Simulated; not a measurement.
# Angle-resolved view of the (100) face of wurtzite AlN (16-atom slab), part 3 of 5

Aim: the bands that angle-resolved photoemission would see on the (100) face of wurtzite AlN (16-atom slab), and the vacuum level.

DFT, PBE, plane-wave PAW, scalar-relativistic; PAW set soft_1.

So far, gap on the k-mesh (eV): step 2 (the crystal that the slab is cut from) 4.21.

**4. Bands by layer (continued)**

Shapes are the site's partial DOS without matrix elements, which overweights lines from ligand s bands. Table of intensity by emission energy less the core level's binding energy, zero at the Fermi level; read off at these points; 7 of 9 lines; values in % of the unpolarised maximum:

```
emission energy less the core level's binding energy (eV)    N K  N K, E along x  N K, E along y  N K, E along z  Al K-beta  Al K-beta, E along x  Al K-beta, E along y
                                                   -18.00  0.177           0.158           0.188           0.186       8.39                  7.69                  8.87
                                                   -17.50  0.205           0.181           0.217           0.215       12.0                  11.0                  12.6
                                                   -17.00  0.247           0.216           0.264           0.260       18.2                  16.9                  19.0
                                                   -16.50  0.314           0.272           0.338           0.330       28.4                  26.6                  29.6
                                                   -16.00  0.406           0.350           0.440           0.428       42.9                  40.7                  44.6
                                                   -15.50  0.507           0.430           0.552           0.539       59.4                  56.9                  61.9
                                                   -15.00  0.590           0.481           0.649           0.640       73.0                  69.3                  77.5
                                                   -14.50  0.644           0.482           0.716           0.734       77.2                  70.1                  84.5
                                                   -14.00  0.721           0.458           0.802           0.902       69.6                  56.9                  79.5
                                                   -13.50  0.862           0.455           0.956            1.17       57.3                  38.1                  69.7
                                                   -13.00  0.903           0.471           0.995            1.24       44.0                  23.7                  56.3
                                                   -12.50  0.772           0.482           0.838           0.995       29.5                  15.3                  38.2
                                                   -12.00  0.672           0.512           0.719           0.785       18.5                  10.6                  23.5
                                                   -11.50  0.676           0.575           0.716           0.736       12.5                  8.14                  15.3
                                                   -11.00  0.749           0.671           0.791           0.787       9.41                  6.79                  11.1
                                                   -10.50  0.878           0.806           0.925           0.903       7.81                  6.13                  8.96
                                                   -10.00   1.07           0.999            1.13            1.09       7.10                  5.98                  7.90
                                                    -9.50   1.37            1.29            1.44            1.37       7.06                  6.33                  7.66
                                                    -9.00   1.85            1.76            1.96            1.84       7.79                  7.35                  8.27
                                                    -8.50   2.74            2.63            2.93            2.67       9.78                  9.59                  10.2
                                                    -8.00   4.85            4.71            5.26            4.57       14.7                  14.8                  15.4
                                                    -7.50   10.9            10.8            11.7            10.1       26.6                  27.3                  27.5
                                                    -7.00   24.2            24.1            25.3            23.1       48.3                  50.2                  48.3
                                                    -6.50   38.3            36.6            40.7            37.7       68.8                  72.1                  68.0
                                                    -6.00   43.6            38.3            47.3            45.0       74.9                  79.6                  75.2
                                                    -5.50   41.7            34.7            43.4            47.0       72.0                  79.0                  72.0
                                                    -5.00   42.4            35.4            42.8            48.9       71.7                  80.2                  70.8
                                                    -4.50   49.1            44.9            47.2            55.1       77.9                  88.7                  72.8
                                                    -4.00   59.2            60.0            56.0            61.6       86.2                  98.5                  75.2
                                                    -3.50   72.9            75.0            74.3            69.2       93.2                   104                  79.7
                                                    -3.00   92.0            90.7             104            81.2       99.5                   110                  84.0
                                                    -2.72   99.4            96.1             117            84.8       99.2                   111                  82.6
                                                    -2.62  100.0            97.0             119            84.2       97.6                   111                  80.8
                                                    -2.50   98.6            96.8             117            82.1       94.5                   109                  77.6
                                                    -2.00   77.9            79.0            83.1            71.4       72.9                  89.4                  59.5
                                                    -1.50   61.1            48.8            51.4            83.2       53.4                  63.6                  46.4
                                                    -1.00   35.3            30.7            23.6            51.6       37.2                  45.7                  30.4
                                                    -0.50   17.9            24.6            10.0            18.7       27.3                  33.7                  19.8
                                                     0.00   9.14            13.5            5.67            7.44       17.5                  18.2                  13.4
                                                     0.50   3.22            3.90            2.53            2.87       8.26                  8.11                  6.82
                                                     1.00   1.62            1.66            1.50            1.66       4.53                  4.84                  3.88
```

Window up to 5.9 eV. Shell moments, by row:

```
element  shell  occupied states an atom  centre of occupied part (eV)  rms width of occupied part (eV)  centre up to the window's top (eV)  rms width up to the window's top (eV)
      N     2s                    1.455                        -13.24                             3.31                              -10.58                                  7.056
      N     2p                    4.502                        -3.633                            1.861                              -3.041                                  2.635
     Al     3s                   0.6239                        -7.775                            4.796                              -4.838                                  6.442
     Al     3p                    1.357                        -7.865                            5.288                               -2.33                                  7.113
```

Table of broadened DOS, unweighted empty DOS by E, zero at the Fermi level; read off at these points:

```
E (eV)  broadened DOS, unweighted empty DOS (states/eV/cell)
 -0.93                                                3.2e-5
 -0.72                                               0.00149
 -0.62                                               0.00754
 -0.42                                                 0.106
 -0.23                                                 0.686
 -0.12                                                  1.33
 -0.03                                                  2.15
  0.07                                                  2.96
  0.28                                                  3.65
  0.38                                                  3.46
  0.57                                                  2.93
  0.78                                                  2.70
  0.88                                                  2.44
  1.07                                                  1.48
  1.27                                                 0.735
  1.38                                                 0.559
  1.57                                                 0.393
  1.77                                                 0.386
  1.88                                                 0.440
  2.08                                                 0.547
  2.27                                                 0.630
  2.48                                                 0.956
  2.58                                                  1.27
  2.77                                                  1.83
  2.98                                                  1.58
  3.08                                                  1.22
  3.27                                                 0.882
  3.48                                                  1.67
  3.58                                                  2.49
  3.77                                                  4.39
  3.98                                                  5.50
  4.08                                                  5.60
  4.28                                                  5.38
  4.47                                                  5.64
  4.58                                                  6.19
  4.78                                                  7.66
  4.97                                                  8.31
  5.08                                                  8.05
  5.28                                                  6.92
```

The spectra weight each projected shell by its atomic cross section (Dirac–Hartree–Slater) and angular factor, for linear light with the analyser at 0° from the polarisation. Broadening, on top of any smearing of the DOS itself: a Gaussian of 0.3 eV and a Lorentzian of 0.05 eV plus 0.08 times the binding energy (full widths), Fermi edge at 20 K. Each atom is damped by exp[−depth/(λ cos θ)], θ = 0° from the normal, λ from the universal curve. Curves are cut 10 eV under the photon energy, above any shell that the free atom's threshold puts out of reach, or at the lower edge of the window: 11.2 eV at 21.2 eV, 18.4 eV at 60 eV, 18.4 eV at 100 eV, 18.4 eV at 1486.7 eV and 18.4 eV at 5950 eV. Dipole terms alone, which is rough above 3 keV; no background, satellites or final-state effects.

Share of each shell in the spectrum's area (%), by photon energy:

```
shell  21.2 eV  60 eV  100 eV  1486.7 eV  5950 eV
 N 2s      0.0   20.1    32.3       72.8     69.2
 N 2p     99.1   74.8    60.1        5.2      1.0
Al 3s      0.7    2.2     3.2       19.0     29.0
Al 3p      0.2    2.9     4.4        3.0      0.9
```

Regions along c: top from 15.7 to 22.0 Å, middle from 10.6 to 15.3 Å.

States with weight above 0.08 nearest the zero at X of the zone, within the window kept, -7.3 to 5.1 eV (levels that the program groups as degenerate share a row):

```
E (eV)  weight, total  weight, top  weight, middle
 -4.35           2.00         0.29            1.20
 -4.17           2.00         0.63            0.43
 -3.11           2.00         0.14            1.39
 -2.95           2.00         0.42            1.06
 -2.50           2.00         0.90            0.14
 -2.37           2.00         0.72            0.43
 -1.35           2.00         0.94            0.09
  1.55           2.00         0.94            0.07
  1.94           2.00         0.94            0.10
  4.25           2.00         0.14            1.61
```

States with weight above 0.08 nearest the zero at Γ of the zone, within the window kept, -7.3 to 5.1 eV (levels that the program groups as degenerate share a row):

```
E (eV)  weight, total  weight, top  weight, middle
 -2.12           1.00         0.03            0.85
 -1.87           1.00         0.21            0.52
 -1.86           1.00         0.15            0.46
 -1.85           1.00         0.15            0.54
 -1.59           1.00         0.41            0.12
 -1.52           1.00         0.31            0.30
 -0.78           1.00         0.43            0.10
 -0.50           1.00         0.41            0.13
  0.16           1.00         0.49            0.01
  0.16           1.00         0.49            0.01
```

States with weight above 0.08 nearest the zero at Y of the zone, within the window kept, -7.3 to 5.1 eV (levels that the program groups as degenerate share a row):

```
E (eV)  weight, total  weight, top  weight, middle
 -3.07           2.00         0.38            1.05
 -2.98           2.00         0.51            0.83
 -2.95           2.00         0.30            1.15
 -2.60           2.00         0.36            1.07
 -2.55           2.00         0.60            0.61
 -2.18           2.00         0.15            1.25
 -1.52           2.00         0.84            0.23
  0.11           2.00         0.97            0.04
  0.16           2.00         0.98            0.02
  3.58           2.00         0.72            0.48
```

States with weight above 0.08 nearest the zero at S of the zone, within the window kept, -7.3 to 5.1 eV (levels that the program groups as degenerate share a row):

```
E (eV)  weight, total  weight, top  weight, middle
 -4.14           2.00         0.38            1.17
 -3.99           2.00         0.47            0.94
 -3.08           2.00         0.51            0.67
 -2.97           2.00         0.28            1.44
 -2.57           2.00         0.21            1.19
 -2.43           2.00         0.77            0.36
 -2.11           2.00         0.70            0.47
 -1.32           2.00         0.96            0.05
  0.82           2.00         0.94            0.06
  2.60           2.00         0.96            0.06
```

The largest force component on a free atom is 0.042 eV/Å, a little over the usual target of 0.03 eV/Å. At the Fermi level the DOS is 3.16 states/eV a cell, and on the broadened curves N 2p holds 65 % of the total there.

Cost of the run (SCF, states at listed k-points and DOS, PBE, AlN, 16 atoms, k-mesh 8×6×1, cutoff 420 eV): 60 s of wall time on 4 threads of Intel Xeon at 2.50GHz (Skylake/Cascade Lake), shared host.

(Part 3 of 5 ends here.)

[Logs are printed without paths, hosts, clocks, repeated set-up lines and the standing remarks that a program may print on its own settings, such as how far it seeks lower states.]

[Hosts, paths, dates, database ids (printed as entryN), source tags and the programs' standing remarks are cut or masked in the printed files.]

[Maps of the electrostatic potential energy from the program leave out the sawtooth potential of an applied field or a dipole correction, so their vacuum need not be flat; work functions include it.]
